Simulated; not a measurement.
## Collinear magnetic orders of Ba2CoWO6

Wanted: the moments of Ba2CoWO6 and the energy of each order that was tried.

Program: an electronic-structure code. Level of theory: PBE with U = 3.5 eV on Co d; plane-wave spin-polarised DFT, collinear, default PAW files, self-consistent single point. Results are calculated unless marked as measured.

**Measured values to reproduce.**

“Growth of Ba2CoWO6 Single Crystals and their Magnetic, Thermodynamic and Electronic Properties” (2024, arxiv:2408.08680) quotes from earlier work for Ba2CoWO6, cubic double perovskite, rock-salt ordered (powder from earlier report, 2 K): moment (ordered moment per Co) 2 μB [literature value cited from earlier neutron work; total moment including orbital part].

### Step 1. The structure

It takes space group Fm-3m (No. 225, cubic). Conventional cell: a = 8.108 Å, b = 8.108 Å, c = 8.108 Å, α = 90.00°, β = 90.00°, γ = 90.00°. Nearest to Ba lie 12 O at 2.87 Å. Co has 6 O at 2.13 Å nearest. Nearest to W lie 6 O at 1.93 Å. Nearest to O lie 1 W at 1.93 Å and 1 Co at 2.13 Å and 4 Ba at 2.87 Å. Farther neighbours and most contacts between anions are not listed.

### Step 2. Order 1, typed as ferro +

The density is converged from the given moments; the state reached depends on that start.

All moments start parallel, the simplest order.

input.yaml

```yaml
crystal:
  lattice:
    - [0.0, 4.053995, 4.053995]
    - [4.053995, 0.0, 4.053995]
    - [4.053995, 4.053995, 0.0]
  atoms:
    - { symbol: Ba, position: [0.25, 0.25, 0.25] }
    - { symbol: Ba, position: [0.75, 0.75, 0.75] }
    - { symbol: Co, position: [0.0, 0.0, 0.0], spin: 3.0 }
    - { symbol: W, position: [0.5, 0.5, 0.5] }
    - { symbol: O, position: [0.7375, 0.2625, 0.2625] }
    - { symbol: O, position: [0.2625, 0.7375, 0.2625] }
    - { symbol: O, position: [0.2625, 0.7375, 0.7375] }
    - { symbol: O, position: [0.7375, 0.2625, 0.7375] }
    - { symbol: O, position: [0.2625, 0.2625, 0.7375] }
    - { symbol: O, position: [0.7375, 0.7375, 0.2625] }
magnetization:
  spin_polarized: true
kpoints:
  mp_grid: { grid: [6, 6, 6] }
hamiltonian:
  xc: pbe
  hubbard: { sites: [{ species: Co, l: d, u_eff: 3.5 }] }
scf:
  occupations: { method: fermi_dirac, width: 0.05 }
checkpoint:
  write: ground.run
  compress: false
  write_wavefunctions: false
  write_every: 100000
```

Run with:

```sh
dft run input.yaml --threads 4 --pin off --max-ram 15360MiB --backend cpu --events-out ev --progress --plain --runs-dir out
```

Numbers of over 12 decimals in the logs are rounded to 6 here.

The program printed:

```text
Ba: projections on atomic orbitals take those of the free atom [Kr 4d10] 5s2 5p6 6s2, of charge +0.00 (hamiltonian.pseudopotentials.projection_atoms); the dataset's partial waves leave at most 9.7e-6 of an orbital's norm unspanned inside its sphere
Co: projections on atomic orbitals take those of the free atom [Ne] 3s2 3p6 3d7 4s2, of charge +0.00 (hamiltonian.pseudopotentials.projection_atoms); the dataset's partial waves leave at most 1.4e-6 of an orbital's norm unspanned inside its sphere
W: projections on atomic orbitals take those of the free atom [Kr 4d10 4f14] 5s2 5p6 5d4 6s2, of charge +0.00 (hamiltonian.pseudopotentials.projection_atoms); the dataset's partial waves leave at most 6.5e-5 of an orbital's norm unspanned inside its sphere
O: projections on atomic orbitals take those of the free atom [He] 2s2 2p4, of charge +0.00 (hamiltonian.pseudopotentials.projection_atoms); the dataset's partial waves leave at most 1.9e-8 of an orbital's norm unspanned inside its sphere
Engine: dft, aarch64-unknown-linux-gnu
Pseudopotentials: kind: paw
Pseudopotential: Ba, paw, valence charge 10, recommended cutoff 420 eV (normal), Ba.paw
Pseudopotential: Co, paw, valence charge 17, recommended cutoff 420 eV (normal), Co.paw
Pseudopotential: W, paw, valence charge 14, recommended cutoff 420 eV (normal), W.paw
Pseudopotential: O, paw, valence charge 6, recommended cutoff 420 eV (normal), O.paw
Functional definition: PBE
  parameter kappa = 0.804
  parameter beta = 0.066725
  exchange = pbe_x(kappa = kappa, mu = beta*pi^2/3)
  correlation = pbe_c(beta = beta)
Crystal: 10 atoms, lattice volume = 133.254 Å³
Basis set: ecut = 420 eV, 2637 PW (Γ)
Bands: 55, of which v1, the nominal top of the filled ones, is band 44 counted from 1 (43 counted from 0)
Symmetry: 48 space group operations
Space group: Fm-3m (ITA 225), of the structure as read, at distance tolerance 5.1e-5 Å
Magnetic group: BNS 225.116 (UNI 1618), of the structure as read, at distance tolerance 5.1e-5 Å
k-points: 16 of 216
Non-local potential: Ba, projectors of the file, l = 0: 3, l = 1: 2, l = 2: 2, l = 3: 2
Non-local potential: Co, projectors of the file, l = 0: 3, l = 1: 2, l = 2: 3, l = 3: 1
Non-local potential: W, projectors of the file, l = 0: 3, l = 1: 2, l = 2: 2, l = 3: 1
Non-local potential: O, projectors of the file, l = 0: 2, l = 1: 2, l = 2: 1
PAW form: soft (Blöchl's): semilocal exchange-correlation on the pseudo side does not see the compensation charge
PAW one-centre angular grid: Ba, 194 points (default); XC on 64 Gauss nodes
PAW one-centre angular grid: Co, 590 points (default); XC on 64 Gauss nodes
PAW one-centre angular grid: W, 590 points (default); XC on 64 Gauss nodes
PAW one-centre angular grid: O, 110 points (default); XC on 64 Gauss nodes
Initial density: superposition of atomic densities (chi_scale 0.1, normalization cell, long waves kept (reshape's long-wave potential 0.01 eV rms))
Starting moments: Σ|m| = 3 μB on 1 of 10 sites
Initial wavefunctions: pseudopotential atomic-orbital guess
Functional: x = pbe(κ = 0.804, μ = 0.219515), c = pbe(β = 0.066725)
SCF iter   1: F=—  HF=-30833.433591 eV  |F-HF|=—  |Δ(HF+E_count)|=         —  Δρ=2.19e-1 (↑5.68e-2 ↓2.19e-1)  dr2=1.11e2  dr2_m=9.74e0  M=1.066 μB ∫|m|=1.084 μB  β_m=0.30  ethr=3.10e-3  ⟨swp⟩=11.2  Hψ=9536  notcnv=0  defer=4
preconditioner: auto → Kerker (q_TF=auto, 2.541 Å⁻¹)  [metal: Δε(μ)=0.011 eV  Ē_g=12.465 eV  σ=0.050 eV  W_gap=0.06  n_scr=26 (ndim 8)  ℏωp=26.3 eV  f_vac=0.000  D(μ)=9.92/eV (n_scr^D=112)]
spin=Collinear: Kerker preconditioning applied to the charge; magnetization (m = ρ↑ − ρ↓) channel mixes plain (no charge-response kernel on spin).
SCF iter   2: F=—  HF=-30825.112771 eV  |F-HF|=—  |Δ(HF+E_count)|=    8.32e0  Δρ=7.76e-2 (↑4.10e-2 ↓7.76e-2)  dr2=1.75e1  dr2_m=1.05e0  M=3.000 μB ∫|m|=3.082 μB  β_m=1.00  ethr=3.10e-3  ⟨swp⟩=4.0  Hψ=4642  notcnv=0  defer=87
SCF iter   3: F=—  HF=-30822.438315 eV  |F-HF|=—  |Δ(HF+E_count)|=    2.67e0  Δρ=2.84e-2 (↑2.84e-2 ↓2.77e-2)  dr2=8.28e0  dr2_m=6.75e-3  M=3.000 μB ∫|m|=3.083 μB  β_m=0.30  ethr=3.10e-3  ⟨swp⟩=3.2  Hψ=3978  notcnv=0  defer=130
SCF iter   4: F=—  HF=-30821.337936 eV  |F-HF|=—  |Δ(HF+E_count)|=    1.10e0  Δρ=2.30e-2 (↑1.83e-2 ↓2.30e-2)  dr2=1.86e0  dr2_m=1.43e-2  M=3.000 μB ∫|m|=3.080 μB  β_m=0.30  ethr=3.10e-3  ⟨swp⟩=4.8  Hψ=4420  notcnv=0  defer=155
SCF iter   5: F=—  HF=-30821.428060 eV  |F-HF|=—  |Δ(HF+E_count)|=   9.01e-2  Δρ=3.17e-2 (↑1.59e-2 ↓3.17e-2)  dr2=2.18e0  dr2_m=1.02e-1  M=3.000 μB ∫|m|=3.236 μB  β_m=1.00  ethr=2.14e-3  ⟨swp⟩=3.8  Hψ=4380  notcnv=0  defer=143
SCF iter   6: F=—  HF=-30821.115400 eV  |F-HF|=—  |Δ(HF+E_count)|=   3.13e-1  Δρ=9.12e-3 (↑9.12e-3 ↓6.94e-3)  dr2=3.76e-1  dr2_m=2.05e-3  M=3.000 μB ∫|m|=3.199 μB  β_m=0.30  ethr=2.14e-3  ⟨swp⟩=3.4  Hψ=3390  notcnv=0  defer=152
SCF iter   7: F=—  HF=-30821.139931 eV  |F-HF|=—  |Δ(HF+E_count)|=   2.45e-2  Δρ=1.29e-2 (↑3.50e-3 ↓1.29e-2)  dr2=2.36e-1  dr2_m=4.35e-2  M=3.000 μB ∫|m|=3.120 μB  β_m=0.30  ethr=4.32e-4  ⟨swp⟩=3.1  Hψ=3297  notcnv=0  defer=152
SCF iter   8: F=—  HF=-30821.157638 eV  |F-HF|=—  |Δ(HF+E_count)|=   1.77e-2  Δρ=3.03e-3 (↑1.99e-3 ↓3.03e-3)  dr2=3.70e-3  dr2_m=6.48e-3  M=3.000 μB ∫|m|=3.145 μB  β_m=1.00  ethr=2.72e-4  ⟨swp⟩=3.7  Hψ=3274  notcnv=0  defer=151
SCF iter   9: F=—  HF=-30821.186227 eV  |F-HF|=—  |Δ(HF+E_count)|=   2.86e-2  Δρ=8.95e-4 (↑7.20e-4 ↓8.95e-4)  dr2=2.66e-3  dr2_m=1.27e-4  M=3.000 μB ∫|m|=3.142 μB  β_m=0.30  ethr=4.25e-6  ⟨swp⟩=3.0  Hψ=3167  notcnv=0  defer=150
SCF iter  10: F=—  HF=-30821.193666 eV  |F-HF|=—  |Δ(HF+E_count)|=   7.44e-3  Δρ=4.81e-4 (↑4.81e-4 ↓4.09e-4)  dr2=3.50e-4  dr2_m=7.75e-5  M=3.000 μB ∫|m|=3.143 μB  β_m=0.30  ethr=3.06e-6  ⟨swp⟩=2.1  Hψ=2980  notcnv=0  defer=150
[...]
spin-set hold released at iteration 10 (site moments contracting): the magnetisation degrees of freedom join the quasi-Newton model from the next iteration; the mixer history was flushed
[...]
SCF 1 converged in 17 iterations: F = -30821.203863 eV  dr2 = 3.33e-8
  greatest PAW one-centre occupation: 1.003 electrons in one spin orbital (limit 2), on the Co atom at site 2 (counted from 0), in its partial waves of l = 1
Symmetry: 12 space group operations
k-points: 32 of 216
Initial density: read from a saved state, or passed on in memory by an earlier SCF of this step, an earlier step, the calling program or the single point that the run made first
Starting moments: Σ|m| = 3 μB on 1 of 10 sites; this step starts from the density that it was given
[...]
preconditioner: auto → Resta (q_TF=auto, 2.541 Å⁻¹)  ε∞=5.2  [insulator: Δε(μ)=1.698 eV  Ē_g=13.305 eV  σ=0.050 eV  W_gap=1.00  n_scr=26 (ndim 8)  ℏωp=27.1 eV  f_vac=0.000  D(μ)=0.00/eV (n_scr^D=0)  ε∞_Penn≈5.2]
spin=Collinear: Resta preconditioning applied to the charge; magnetization (m = ρ↑ − ρ↓) channel mixes plain (no charge-response kernel on spin).
[...]
SCF iter   6: F=—  HF=-30822.087276 eV  |F-HF|=—  |Δ(HF+E_count)|=   1.96e-8  Δρ=2.76e-6 (↑2.76e-6 ↓2.67e-6)  dr2=4.68e-8  dr2_m=7.29e-10  M=3.000 μB ∫|m|=3.052 μB  ethr=1.15e-10  ⟨swp⟩=2.0  Hψ=9292  notcnv=0
SCF iter   7: F=-30822.087276 eV  HF=-30822.087276 eV  |F-HF|=3.45e-9  |Δ(HF+E_count)|=   9.89e-9  Δρ=1.31e-6 (↑8.21e-7 ↓1.31e-6)  dr2=3.97e-9  dr2_m=1.74e-10  M=3.000 μB ∫|m|=3.052 μB  ethr=5.38e-11  ⟨swp⟩=2.0  Hψ=8658  notcnv=0
SCF iter   8: F=-30822.087276 eV  HF=-30822.087276 eV  |F-HF|=3.44e-9  |Δ(HF+E_count)|=  7.28e-12  Δρ=1.31e-6 (↑8.25e-7 ↓1.31e-6)  dr2=3.95e-9  dr2_m=1.75e-10  M=3.000 μB ∫|m|=3.052 μB  ethr=4.56e-12  ⟨swp⟩=2.0  Hψ=10356  notcnv=0
SCF 2 converged in 8 iterations: F = -30822.087276 eV  dr2 = 3.95e-9
iter 1 solved again at ethr=7.65e-8 eV; its pass at ethr=3.10e-3 eV (dr2=6.66e-5 eV) is discarded
SCF iter   1: F=—  HF=-30822.087276 eV  |F-HF|=—  |Δ(HF+E_count)|=         —  Δρ=1.03e-6 (↑5.84e-7 ↓1.03e-6)  dr2=2.15e-9  dr2_m=1.93e-10  M=3.000 μB ∫|m|=3.052 μB  β_m=0.30  ethr=7.65e-8  ⟨swp⟩=3.8  Hψ=27646  notcnv=0
eigensolver tolerance schedule: the retry pair's looser diagonalisation over-reported the residual by 30920.33 of it (diagonalisation noise at 3.23 of the residual, at the tolerance the schedule requests for it); recorded, not acted on — ethr = c·dr2/N_el stays at c = 1.0e-1
preconditioner: auto → Resta (q_TF=auto, 2.541 Å⁻¹)  ε∞=5.1  [insulator: Δε(μ)=1.934 eV  Ē_g=13.305 eV  σ=0.050 eV  W_gap=1.00  n_scr=26 (ndim 8)  ℏωp=27.1 eV  f_vac=0.000  D(μ)=0.00/eV (n_scr^D=0)  ε∞_Penn≈5.1]
spin=Collinear: Resta preconditioning applied to the charge; magnetization (m = ρ↑ − ρ↓) channel mixes plain (no charge-response kernel on spin).
SCF iter   2: F=-30822.087276 eV  HF=-30822.087276 eV  |F-HF|=1.11e-9  |Δ(HF+E_count)|=   2.41e-8  Δρ=9.01e-7 (↑3.99e-7 ↓9.01e-7)  dr2=1.55e-9  dr2_m=1.32e-10  M=3.000 μB ∫|m|=3.052 μB  ethr=2.48e-12  ⟨swp⟩=10.0  Hψ=17835  notcnv=0
SCF 3 converged in 2 iterations: F = -30822.087276 eV  dr2 = 1.55e-9
Symmetry: 4 space group operations
k-points: 68 of 216
Initial wavefunctions: those read from a saved state, or passed on in memory by an earlier step or the calling program
iter 1 solved again at ethr=1.78e-12 eV; its pass at ethr=1.15e-6 eV (dr2=1.55e-9 eV) is discarded
SCF iter   1: F=—  HF=-30822.087276 eV  |F-HF|=—  |Δ(HF+E_count)|=         —  Δρ=9.01e-7 (↑3.99e-7 ↓9.01e-7)  dr2=1.55e-9  dr2_m=1.32e-10  M=3.000 μB ∫|m|=3.052 μB  ethr=1.78e-12  ⟨swp⟩=1.7  Hψ=34626  notcnv=0
spin=Collinear: Resta preconditioning applied to the charge; magnetization (m = ρ↑ − ρ↓) channel mixes plain (no charge-response kernel on spin).
SCF iter   2: F=—  HF=-30822.087276 eV  |F-HF|=—  |Δ(HF+E_count)|=   1.76e-7  Δρ=2.06e-5 (↑1.23e-5 ↓2.06e-5)  dr2=1.40e-6  dr2_m=3.53e-8  M=3.000 μB ∫|m|=3.052 μB  ethr=1.15e-6  ⟨swp⟩=1.0  Hψ=20536  notcnv=0
SCF iter   3: F=-30822.087276 eV  HF=-30822.087276 eV  |F-HF|=1.48e-9  |Δ(HF+E_count)|=   1.77e-7  Δρ=7.31e-7 (↑7.31e-7 ↓6.76e-7)  dr2=1.84e-9  dr2_m=1.90e-10  M=3.000 μB ∫|m|=3.052 μB  ethr=1.15e-10  ⟨swp⟩=2.0  Hψ=16376  notcnv=0
an SCF along what the orbitals of the run's state read of its open shells (or to have them read: on a GPU, or by another smearing), with 44 of the crystal's symmetry operations given up (68 k-points in place of 16), reached no lower state that the run goes on to. This is no proof of a minimum
SCF converged after 2 iterations
Magnetization: 3.0000 μB (45.0000 up, 42.0000 down)
Absolute magnetization: 3.0502 μB (∫|ρ↑−ρ↓|, with the PAW one-centre terms)
Spin contamination: 0.0065 ħ² per cell (⟨S²⟩ above its minimum at these occupations)
Per-site moments (μB) at R_I (Å): [(-0.00131139, 1.183214), (-0.00131139, 1.183214), (2.604600, 0.877943), (0.015775, 0.794330), (0.035993, 0.794330), (0.035993, 0.794330), (0.035993, 0.794330), (0.035993, 0.794330), (0.035993, 0.794330), (0.035993, 0.794330)]
Free energy (F): -30822.087276 eV
Harris-Foulkes:  -30822.087276 eV  (|F-HF|=1.11e-9)
Internal energy: -30822.087276 eV  (E = F + TS)
E sigma→0 (E₀):  -30822.087276 eV
Fermi energy:    11.954926 eV
--- Per-component energies (eV) ---
  E_band       = -514.619090
  E_kinetic    = 2284.507642
  E_local      = -7513.109021  (includes V_loc(G=0)·N_el)
  E_nonlocal   = 864.402689
  E_hartree    = 3020.774131
  E_xc         = -1205.625700
  E_vxc        = -1281.021695  (∫ρ·V_xc dr)
  E_hubbard    = 0.560854  (on-site DFT+U / exact-exchange correction)
  E_vhub       = -11.557683  (the Hubbard potential's part of the band-sum identity)
  E_paw        = -21478.960943  (= ΣΔE_a)
  E_vpaw       = -899.401303  (= ΣTr[D̂ρ^β])
  E_aug_tail   = 0.014432  (compensation charges beyond the density's cutoff)
  E_ewald      = -6794.651359
  E_smearing   = -0.000000  (= −TS)
  E_closure    = 0.000000  (closes the sum)
  Σ components = -30822.087276   (vs F -30822.087276, Δ=0.00e0)
--- Band table (eV; the first three rows and the last of 64) ---
  k-point 0 ↑: bands = [... 40 lower, 10.0614, 10.0614, 10.3842, 10.3842, 10.3989, 13.9905, 14.0516, 14.0516, ... 7 higher]
  k-point 1 ↑: bands = [... 40 lower, 10.1588, 10.1735, 10.3128, 10.3482, 10.3604, 14.0223, 14.0513, 14.0791, ... 7 higher]
  k-point 2 ↑: bands = [... 40 lower, 9.9409, 9.9571, 10.1313, 10.7073, 10.7187, 14.0128, 14.0665, 14.0874, ... 7 higher]
  k-point 31 ↓: bands = [... 40 lower, 10.4114, 10.4114, 13.8416, 14.0202, 14.0928, 14.0928, 15.0815, 15.0815, ... 7 higher]
Occupation matrices written to <dir>
```

Run time: 2 min. Hardware: 4 threads of Arm Neoverse V1, shared host; peak memory 2.6 GiB; 7.9 min of CPU time.

Site moment by atom:

```csv
atom,site moment (μB)
Ba1,0.00
Ba2,0.00
Co3,2.60
W4,0.02
O5,0.04
O6,0.04
O7,0.04
O8,0.04
O9,0.04
O10,0.04
```

The run ends ferromagnetic, with moments up to 2.60 μB.

### Step 3. Start 2: antiferro q=(0,1/2,1/2) +−

Wavevectors q are in fractions of the reciprocal vectors of the first cell as typed.

Opposed moments come next; the k mesh has the same density, so that energies compare.

The shells start from the occupation matrices of the lowest run so far, in the hope that the orders share one orbital state.

The cell is doubled to 20 atoms to hold this order.

input.yaml

```yaml
crystal:
  lattice:
    - [0.0, 4.053995, 4.053995]
    - [8.10799, 0.0, 8.10799]
    - [8.10799, 4.053995, 4.053995]
  atoms:
    - { symbol: Ba, position: [0.25, 0.0, 0.25] }
    - { symbol: Ba, position: [0.25, 0.5, 0.25] }
    - { symbol: Ba, position: [0.75, 0.0, 0.75] }
    - { symbol: Ba, position: [0.75, 0.5, 0.75] }
    - { symbol: Co, position: [0.0, 0.0, 0.0], spin: 3.0 }
    - { symbol: Co, position: [0.0, 0.5, 0.0], spin: -3.0 }
    - { symbol: W, position: [0.5, 0.0, 0.5] }
    - { symbol: W, position: [0.5, 0.5, 0.5] }
    - { symbol: O, position: [0.7375, 0.0, 0.2625] }
    - { symbol: O, position: [0.7375, 0.5, 0.2625] }
    - { symbol: O, position: [0.2625, 0.2375, 0.2625] }
    - { symbol: O, position: [0.2625, 0.7375, 0.2625] }
    - { symbol: O, position: [0.2625, 0.0, 0.7375] }
    - { symbol: O, position: [0.2625, 0.5, 0.7375] }
    - { symbol: O, position: [0.7375, 0.7625, 0.7375] }
    - { symbol: O, position: [0.7375, 0.2625, 0.7375] }
    - { symbol: O, position: [0.2625, 0.7625, 0.7375] }
    - { symbol: O, position: [0.2625, 0.2625, 0.7375] }
    - { symbol: O, position: [0.7375, 0.2375, 0.2625] }
    - { symbol: O, position: [0.7375, 0.7375, 0.2625] }
magnetization:
  spin_polarized: true
kpoints:
  mp_grid: { grid: [6, 3, 6] }
hamiltonian:
  xc: pbe
  hubbard:
    occupation_matrices:
      a2_more:
        matrix:
          - [0.9943, 0.0001, 0.0001, 0.0, 0.0001]
          - [0.0001, 0.9952, 0.0009, 0.0001, -0.0009]
          - [0.0001, 0.0009, 0.9952, -0.0001, -0.0009]
          - [0.0, 0.0001, -0.0001, 0.9943, 0.0]
          - [0.0001, -0.0009, -0.0009, 0.0, 0.9952]
      a2_less:
        matrix:
          - [0.1572, -0.0682, -0.0682, 0.0, -0.1364]
          - [-0.0682, 0.6523, -0.2997, -0.1181, 0.2997]
          - [-0.0682, -0.2997, 0.6523, 0.1181, 0.2997]
          - [0.0, -0.1181, 0.1181, 0.1572, 0.0]
          - [-0.1364, 0.2997, 0.2997, 0.0, 0.6523]
    sites:
      - { site: 4, l: d, u_eff: 3.5, starting_ns: [{ spin: up, occupation_matrix: a2_more }, { spin: down, occupation_matrix: a2_less }] }
      - { site: 5, l: d, u_eff: 3.5, starting_ns: [{ spin: up, occupation_matrix: a2_less }, { spin: down, occupation_matrix: a2_more }] }
scf:
  occupations: { method: fermi_dirac, width: 0.05 }
  lower_state_search: "off"
checkpoint:
  write: ground.run
  compress: false
  write_wavefunctions: false
  write_every: 100000
```

The program printed:

```text
Warning: crystal.symmetry: narrowed to the stabiliser of the occupation matrices — unitary ops 16 → 2, anti-unitary 16 → 2; lowered by the specified shells (site 4, l: d), (site 5, l: d); largest admitted image defect 4.4e-16, smallest excluded 6.3e-5 — at a rounding scale rather than a splitting's, so precision (not physics) most likely lowered the group: (i) a fixed point transcribed at too few decimals — re-emit the block at full precision (to 7 decimals or more, rounded to nearest) from a symmetrised source (a converged report's `n_mat` / `n_mat_spinor`) (of a frozen-density pass: in the run whose state it reads); [rest of the remark cut]
basis.fft_grid_basis auto: the FFT boxes are laid along the combinations [[1, 0, 0], [0, 1, -1], [-1, 0, 1]] of the cell's own vectors, 5.733, 5.733 and 8.108 Å long. The dense box has 40×40×60 points. Along the cell's own vectors, as sized, it would have 40×80×72, 2.40 times as many. basis.fft_grid_basis: typed keeps the cell's own vectors: state it where this run's energies or levels are differenced outside the engine with another run's, or held beside a run that keeps those vectors.
[...]
Crystal: 20 atoms, lattice volume = 266.508 Å³
Basis set: ecut = 420 eV, 5223 PW (Γ), FFT grids on a1, a2−a3, −a1+a3
Bands: 110, of which v1, the nominal top of the filled ones, is band 87 counted from 1 (86 counted from 0)
Symmetry: 2 space group operations
k-points: 56 of 108
[...]
Starting moments: Σ|m| = 6 μB on 2 of 20 sites
[...]
SCF iter   1: F=—  HF=-61665.775983 eV  |F-HF|=—  |Δ(HF+E_count)|=         —  Δρ=1.38e-1 (↑1.38e-1 ↓1.38e-1)  dr2=1.83e2  dr2_m=1.32e1  M=0.000 μB ∫|m|=2.810 μB  β_m=0.30  ethr=3.10e-3  ⟨swp⟩=5.9  Hψ=27430  notcnv=0  defer=582
[...]
SCF iter  15: F=-61644.174670 eV  HF=-61644.174670 eV  |F-HF|=1.24e-8  |Δ(HF+E_count)|=   2.75e-8  Δρ=2.88e-6 (↑2.88e-6 ↓2.88e-6)  dr2=3.27e-8  dr2_m=5.72e-9  M=0.000 μB ∫|m|=6.069 μB  ethr=5.75e-11  ⟨swp⟩=17.1  Hψ=36528  notcnv=0
SCF 1 converged in 15 iterations: F = -61644.174670 eV  dr2 = 3.27e-8
[...]
SCF converged after 15 iterations
Magnetization: 0.0000 μB (87.0000 up, 87.0000 down)
Absolute magnetization: 6.0667 μB (∫|ρ↑−ρ↓|, with the PAW one-centre terms)
[...]
Per-site moments (μB) at R_I (Å): [(-0.000254207, 1.183214), (0.000254207, 1.183214), (-0.000254207, 1.183214), (0.000254207, 1.183214), (2.603837, 0.877943), (-2.603837, 0.877943), (-0.00530033, 0.794330), (0.00530033, 0.794330), (0.034226, 0.794330), (-0.034226, 0.794330), (-0.035136, 0.794330), (0.035136, 0.794330), (0.034226, 0.794330), (-0.034226, 0.794330), (-0.035136, 0.794330), (0.035136, 0.794330), (-0.035136, 0.794330), (0.035136, 0.794330), (-0.035136, 0.794330), (0.035136, 0.794330)]
Free energy (F): -61644.174670 eV
[...]
Internal energy: -61644.174670 eV  (E = F + TS)
E sigma→0 (E₀):  -61644.174670 eV
Fermi energy:    12.056542 eV
[...]
--- Specified on-site occupations, and those of the state reported ---
  electrons in the specified blocks: 14.4910 specified, 14.4909 found
  site 4 (l=d) ↓: largest change of an orbital's occupation 0.0008; electrons 2.2713 specified, 2.2715 found; spectral distance 0.0003
  site 5 (l=d) ↑: largest change of an orbital's occupation 0.0008; electrons 2.2713 specified, 2.2715 found; spectral distance 0.0003
[...]
Occupation matrices written to <dir>
```

Run time: 56 s. Hardware: 4 threads; peak memory 2.8 GiB; 3.6 min of CPU time.

Site moment by atom:

```csv
atom,site moment (μB)
Ba1,0.00
Ba2,0.00
Ba3,0.00
Ba4,0.00
Co5,2.60
Co6,-2.60
W7,-0.01
W8,0.01
O9,0.03
O10,-0.03
O11,-0.04
O12,0.04
O13,0.03
O14,-0.03
O15,-0.04
O16,0.04
O17,-0.04
O18,0.04
O19,-0.04
O20,0.04
```

The run ends antiferromagnetic, with moments up to 2.60 μB.

(Part 1 of 2 ends here.)

[Logs and program files are shortened in this print: banners, set-up blocks, solver, clock and traceback lines can be left out without a mark of their own.]

[Logs are printed without paths, hosts, clocks, repeated set-up lines and the standing remarks that a program may print on its own settings, such as how far it seeks lower states.]

[Hosts, paths, dates, database ids (printed as entryN), source tags and the programs' standing remarks are cut or masked in the printed files.]

[Where a cell is said to come from a database of computed structures, the database is the Materials Project.]
